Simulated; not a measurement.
# Polarisability and absorbance of two-dimensional CdHClO

A sheet has no bulk dielectric constant, so the results for CdHClO are given per area.

Main program and level: unnamed code; DFT, PBE, plane-wave PAW, default files, scalar-relativistic, independent-particle optical response without local fields.

Report form: the programs' logs are mostly left out.

## 1. The starting structure

The cell holds 4 atoms: 1 Cd, 1 Cl, 1 O and 1 H. Cell: a = 3.665 Å, b = 3.665 Å, c = 30.689 Å, α = 90.0°, β = 90.0°, γ = 60.0°. It derives from CdHClO. One layer cut from layered CdHClO. Vacuum lies along c. The height across the vacuum is the one that the program set for its solve, not the one typed.

## 2. Relaxation

Spectra hang on bond lengths, so the cell is first brought to its minimum.

This step: DFT, PBE, plane-wave PAW, default files, scalar-relativistic, relaxation.

input.yaml reads:

```yaml
crystal:
  lattice:
    - [3.6648, 0.0, 0.0]
    - [1.8324, 3.1738099, 0.0]
    - [0.0, 0.0, 19.44460935]
  atoms:
    - { symbol: Cd, position: [0.0, 0.0, 0.49803225] }
    - { symbol: Cl, position: [0.33333333, 0.33333333, 0.41142508] }
    - { symbol: O, position: [0.66666667, 0.66666667, 0.54080181] }
    - { symbol: H, position: [0.66666667, 0.66666667, 0.58857492] }
  periodic: [true, true, false]
kpoints:
  mp_grid: { grid: [8, 8, 1] }
scf:
  occupations: { method: fermi_dirac, width: 0.05 }
hamiltonian:
  xc: pbe
  pseudopotentials: { kind: paw }
output:
  forces: true
  stress: true
relax:
  f_tol: 0.02
  max_steps: 50
  cell: {}
```

Command:

```sh
> dft run input.yaml --threads 4 --pin off --max-ram 8192MiB --backend cpu --events-out ev --progress --plain --runs-dir out
```

The job ended after 16 s (4 threads of Intel Xeon Platinum 8259CL at 2.50GHz (Skylake/Cascade Lake), shared host; peak memory 0.68 GiB; 58 s of CPU time).

With the open boundary the program solves in a cell lengthened to 30.7 Å along the normal; volumes below are of that cell.

Relaxation path:

| step | energy less that of the first step (eV) | largest force component (eV/Å) | volume (Å³) |
| --- | --- | --- | --- |
| 1 | 0.0000 | 2.4522 | 356.96 |
| 2 | -0.2293 | 0.5373 | 360.69 |
| 3 | -0.2391 | 0.1193 | 364.74 |
| 4 | -0.2392 | 0.0175 | 366.84 |
| 5 | -0.2390 | 0.0152 | 367.61 |
| 6* | -0.2432 | 0.0167 | 367.61 |
| 7 | -0.2430 | 0.0044 | 368.48 |
| 8* | -0.2433 | 0.0046 | 368.48 |

Relaxation steps marked * repeat the geometry before them on a plane-wave basis chosen anew for their cell, so energy and pressure can jump there.

The run keeps the 6 symmetry operations that it works with, so distortions that break them were not tested.

| cell as run | before | after | change |
| --- | --- | --- | --- |
| a (Å) | 3.665 | 3.723 | +1.6 % |
| b (Å) | 3.665 | 3.723 | +1.6 % |

The atoms that moved most (Å, along periodic axes as changes of fractional coordinates times the final cell, across vacuum about the mean position):

| atom | dx | dy | dz | length |
| --- | --- | --- | --- | --- |
| Cd1 | 0.000 | 0.000 | -0.156 | 0.156 |
| H4 | 0.000 | 0.000 | 0.093 | 0.093 |
| O3 | 0.000 | 0.000 | 0.051 | 0.051 |
| Cl2 | 0.000 | 0.000 | 0.011 | 0.011 |

Final coordinates:

```cif
data_structure
_symmetry_space_group_name_H-M 'P 1'
_symmetry_Int_Tables_number 1
_cell_length_a 3.7235
_cell_length_b 3.7235
_cell_length_c 30.6892
_cell_angle_alpha 90.000
_cell_angle_beta 90.000
_cell_angle_gamma 60.000
_cell_volume 368.48
loop_
_atom_site_label
_atom_site_type_symbol
_atom_site_fract_x
_atom_site_fract_y
_atom_site_fract_z
_atom_site_occupancy
Cd1 Cd 0.00000 0.00000 0.31048 1
Cl2 Cl 0.33333 0.33333 0.26104 1
O3 O 0.66667 0.66667 0.34433 1
H4 H 0.66667 0.66667 0.37595 1
```

The relaxation ends with a largest force component of 0.0046 eV/Å.

## 3. Ground state and bands

The self-consistent density comes first; it also tells whether there is a gap, which decides the occupations and the need for a Drude term.

This step: DFT, PBE, plane-wave PAW, default files, scalar-relativistic, ground state.

input.yaml reads:

```yaml
crystal:
  lattice:
    - [3.723486505, 0.0, 0.0]
    - [1.8617432525, 3.224633904, 0.0]
    - [0.0, 0.0, 30.6892188704]
  atoms:
    - { symbol: Cd, position: [0.0, 0.0, 0.3104816964] }
    - { symbol: Cl, position: [0.3333333333, 0.3333333333, 0.2610370799] }
    - { symbol: O, position: [0.6666666667, 0.6666666667, 0.3443262109] }
    - { symbol: H, position: [0.6666666667, 0.6666666667, 0.3759549767] }
  periodic: [true, true, false]
kpoints:
  mp_grid: { grid: [8, 8, 1] }
  band_path:
    path:
      - [0.0, 0.0, 0.0]
      - [0.0, -0.5, 0.0]
      - [0.33333333, -0.33333333, 0.0]
      - [0.0, 0.0, 0.0]
    npoints: 20
scf:
  occupations: { method: fermi_dirac, width: 0.05 }
  n_extra_bands: 8
hamiltonian:
  xc: pbe
  pseudopotentials: { kind: paw }
output:
  forces: true
  stress: true
  populations: true
  write_bands: true
```

Wall time 7.8 s (4 threads); peak memory 0.82 GiB; 29 s of CPU time.

Numbers from this step:

| Property | Result |
| --- | --- |
| free energy | -9918.9064 eV |
| Fermi energy | -4.849 eV |
| gap by band count | 2.563 eV |
| electrons | 34 |
| symmetry operations | 6 |
| gap on the k-mesh | 2.563 eV |
| gap on the path | 2.563 eV |
| least direct gap on the path | 2.563 eV |

There is a gap, 2.56 eV on the path, so no carriers' term is needed.

Electronic bands along the path, in eV, zero at the Fermi level; v1 is the highest filled band, c1 the lowest empty one:

| point | v4 | v3 | v2 | v1 | c1 | c2 | c3 | c4 |
| --- | --- | --- | --- | --- | --- | --- | --- | --- |
| Γ | -2.23 | -2.23 | -1.33 | -1.33 | 1.23 | 2.94 | 3.58 | 4.52 |
| halfway | -2.76 | -2.56 | -2.16 | -1.43 | 2.46 | 3.82 | 4.43 | 5.40 |
| M | -3.58 | -2.96 | -1.98 | -1.46 | 3.77 | 4.93 | 5.71 | 6.51 |
| halfway | -3.50 | -3.14 | -2.12 | -1.62 | 4.09 | 5.22 | 5.97 | 6.95 |
| K | -3.52 | -3.04 | -2.58 | -1.58 | 4.45 | 5.57 | 6.62 | 6.85 |
| halfway | -3.03 | -2.66 | -1.91 | -1.71 | 2.79 | 4.06 | 4.70 | 5.68 |
| Γ | -2.23 | -2.23 | -1.33 | -1.33 | 1.23 | 2.94 | 3.58 | 4.52 |

## 4. Spectrum

With the density converged, the vertical transitions are summed over the zone.

This step: DFT, PBE, plane-wave PAW, default files, scalar-relativistic, independent-particle optical response without local fields.

input.yaml, the sections that differ from step 3:

```yaml
kpoints:
  mp_grid: { grid: [8, 8, 1] }
scf:
  occupations: { method: fixed }
output:
  optics:
    e_range: [0, 15]
    de: 0.05
    sigma: 0.1
    nscf_kmesh: { grid: [15, 15, 1] }
    bands: { spectra_wanted_up_to: 15 }
# crystal, hamiltonian: as in step 3
```

The job ended after 41 s (4 threads; peak memory 1.4 GiB; 2.6 min of CPU time).

This step gave:

```
static polarisability along x                         : 1.223 Å
onset (0.5 % absorbance, or the direct gap if higher) : 3.378 eV
strongest absorbance peak                             : 11.61 eV
peak absorbance                                       : 10.74 %
least direct gap on the mesh                          : 2.563 eV
bands summed                                          : 73
spectra valid up to                                   : 21.11 eV
program's estimate of the k-sum error in Im epsilon   : 0.06 %
electrons in the f-sum                                : 12.88
```

The absorbance of the free sheet, E ∥ x or y has structure finer than the step of the table below, so its rows give means over 0.25 eV, whole bins alone (the curve runs from 0 to 15 eV). Peaks (eV: height): 6.750: 8.21, 7.900: 8.42, 9.600: 7.93, 11.250: 9.68, 11.600: 10.7, 14.500: 6.88.

Absorbance of the free sheet, E ∥ x or y against photon energy; means over each step:

photon energy (eV), absorbance of the free sheet, E ∥ x or y (%) and a bar:
```
     2.25        0.0 
     2.50        0.0 
     2.75        0.1 
     3.00        0.1 
     3.25        0.3 #
     3.50        1.5 ####
     3.75        2.1 ######
     4.00        1.9 #####
     4.25        1.9 #####
     4.50        1.9 #####
     4.75        1.8 #####
     5.00        2.0 ######
     5.25        2.6 #######
     5.50        3.1 #########
     5.75        4.6 #############
     6.00        4.9 ##############
     6.25        5.2 ###############
     6.50        6.5 ###################
     6.75        7.9 #######################
     7.00        6.9 ####################
     7.25        7.1 #####################
     7.50        7.4 #####################
     7.75        7.9 #######################
     8.00        7.9 #######################
     8.25        6.6 ###################
     8.50        5.2 ###############
     8.75        5.1 ###############
     9.00        4.4 #############
     9.25        4.4 #############
     9.50        6.6 ###################
     9.75        6.9 ####################
    10.00        6.9 ####################
    10.25        6.7 ###################
    10.50        8.6 #########################
    10.75        8.9 ##########################
    11.00        8.8 ##########################
    11.25        9.3 ###########################
    11.50        9.5 ###########################
    11.75       10.4 ##############################
    12.00       10.2 #############################
    12.25        7.8 ######################
    12.50        6.2 ##################
    12.75        5.5 ################
    13.00        5.1 ###############
    13.25        5.5 ################
    13.50        5.4 ################
    13.75        5.5 ################
    14.00        5.0 ##############
    14.25        5.7 ################
    14.50        6.5 ###################
    14.75        5.1 ###############
```

The Im polarisability per area, E ∥ x or y has structure finer than the step of the table below, so its rows give means over 0.5 eV, whole bins alone (the curve runs from 0 to 15 eV). Peaks (eV: height): 3.60: 0.951, 6.70: 2.09, 7.90: 1.83, 9.60: 1.41, 10.55: 1.53, 11.60: 1.63.

Table of Im polarisability per area, E ∥ x or y by photon energy; means over each step:

photon energy (eV), Im polarisability per area, E ∥ x or y (Å) and a bar:
```
      2.0       0.00 
      2.5       0.01 
      3.0       0.08 #
      3.5       0.60 ###########
      4.0       0.77 #############
      4.5       0.66 ###########
      5.0       0.66 ############
      5.5       0.97 #################
      6.0       1.36 ########################
      6.5       1.71 ##############################
      7.0       1.72 ##############################
      7.5       1.69 ##############################
      8.0       1.66 #############################
      8.5       1.05 ##################
      9.0       0.82 ##############
      9.5       1.10 ###################
     10.0       1.13 ####################
     10.5       1.36 ########################
     11.0       1.41 #########################
     11.5       1.46 ##########################
     12.0       1.44 #########################
     12.5       0.84 ###############
     13.0       0.67 ############
     13.5       0.67 ############
     14.0       0.62 ###########
     14.5       0.70 ############
```

Re polarisability per area, E ∥ x or y against photon energy:

| photon energy (eV) | Re polarisability per area, E ∥ x or y (Å) |
| --- | --- |
| 0.0 | 1.22 |
| 0.5 | 1.23 |
| 1.0 | 1.25 |
| 1.5 | 1.29 |
| 2.0 | 1.36 |
| 2.5 | 1.48 |
| 3.0 | 1.66 |
| 3.5 | 2.19 |
| 4.0 | 1.41 |
| 4.5 | 1.37 |
| 5.0 | 1.55 |
| 5.5 | 1.75 |
| 6.0 | 1.39 |
| 6.5 | 1.49 |
| 7.0 | 0.696 |
| 7.5 | 0.587 |
| 8.0 | 0.0317 |
| 8.5 | 0.0662 |
| 9.0 | 0.240 |
| 9.5 | 0.789 |
| 10.0 | 0.358 |
| 10.5 | 0.529 |
| 11.0 | 0.116 |
| 11.5 | 0.173 |
| 12.0 | -0.485 |
| 12.5 | -0.520 |
| 13.0 | -0.359 |
| 13.5 | -0.289 |
| 14.0 | -0.268 |
| 14.5 | -0.334 |
| 15.0 | -0.312 |

## 5. Static response with local fields

A static field by perturbation theory: the induced potential is included, and the Born charges come with it.

This step: DFT, PBE, plane-wave PAW, default files, scalar-relativistic, static field response by perturbation theory with local fields.

Edit input.yaml of step 4 so:

```diff
@@ -18,8 +18,2 @@
   pseudopotentials: { kind: paw }
-output:
-  optics:
-    e_range: [0, 15]
-    de: 0.05
-    sigma: 0.1
-    nscf_kmesh: { grid: [15, 15, 1] }
-    bands: { spectra_wanted_up_to: 15 }
+dielectric: {}
```

Run time: 36 s. Hardware: 4 threads; peak memory 1.3 GiB.

Numbers from this step:

- static polarisability along x: 1.138 Å

Polarisability per area with local fields (Å):

```
1.14 0.00 0.00
0.00 1.14 0.00
0.00 0.00 0.30
```

Diagonal elements. Born, by row:

| atom | Z*xx (e) | Z*yy (e) | Z*zz (e) |
| --- | --- | --- | --- |
| Cd1 | 2.588 | 2.588 | 0.538 |
| Cl2 | -1.279 | -1.279 | -0.227 |
| O3 | -1.528 | -1.528 | -0.33 |
| H4 | 0.219 | 0.219 | 0.019 |

The principal values of the polarisability per area with local fields are 0.30, 1.14 and 1.14 Å.

## 6. What came out

- gap on the path: 2.56 eV
- least direct gap on the path: 2.56 eV
- static polarisability along x: 1.22 Å
- onset (0.5 % absorbance, or the direct gap if higher): 3.38 eV
- strongest absorbance peak: 11.6 eV
- peak absorbance: 10.7 %
- static polarisability along x (static response with local fields): 1.14 Å

At this level (PBE, independent particles) the CdHClO sheet has a static in-plane polarisability of 1.22 Å (1.14 Å with local fields) and absorbs 0.0 % of green light at normal incidence. The gap on the path is direct, 2.56 eV. The absorbance passes 0.5 % only at 3.38 eV, 0.81 eV above the least direct gap: the lowest transitions are weak or forbidden for this polarisation, or few states take part. In the base run the highest peak of the absorbance is 10.7 % of normally incident light, at 11.61 eV (E ∥ x, up to 15 eV). With local fields and the functional's kernel the static response is 1.14 against 1.22 for independent particles (-7 %). In the base spectrum excitons and phonon-assisted transitions are missing, and so are local fields; PBE gaps are as a rule too small, which pulls the onset down and the polarisability up. In the base run ε includes the program's bounded estimate of what the bands above those summed add. In the base run the cell is 30.7 Å high, and the in-plane polarisability is (ε − 1) times that height over 4π; a run in another cell uses its own height.

[Logs are printed without paths, hosts, clocks, repeated set-up lines and the standing remarks that a program may print on its own settings, such as how far it seeks lower states.]

[Hosts, paths, dates, database ids (printed as entryN), source tags and the programs' standing remarks are cut or masked in the printed files.]
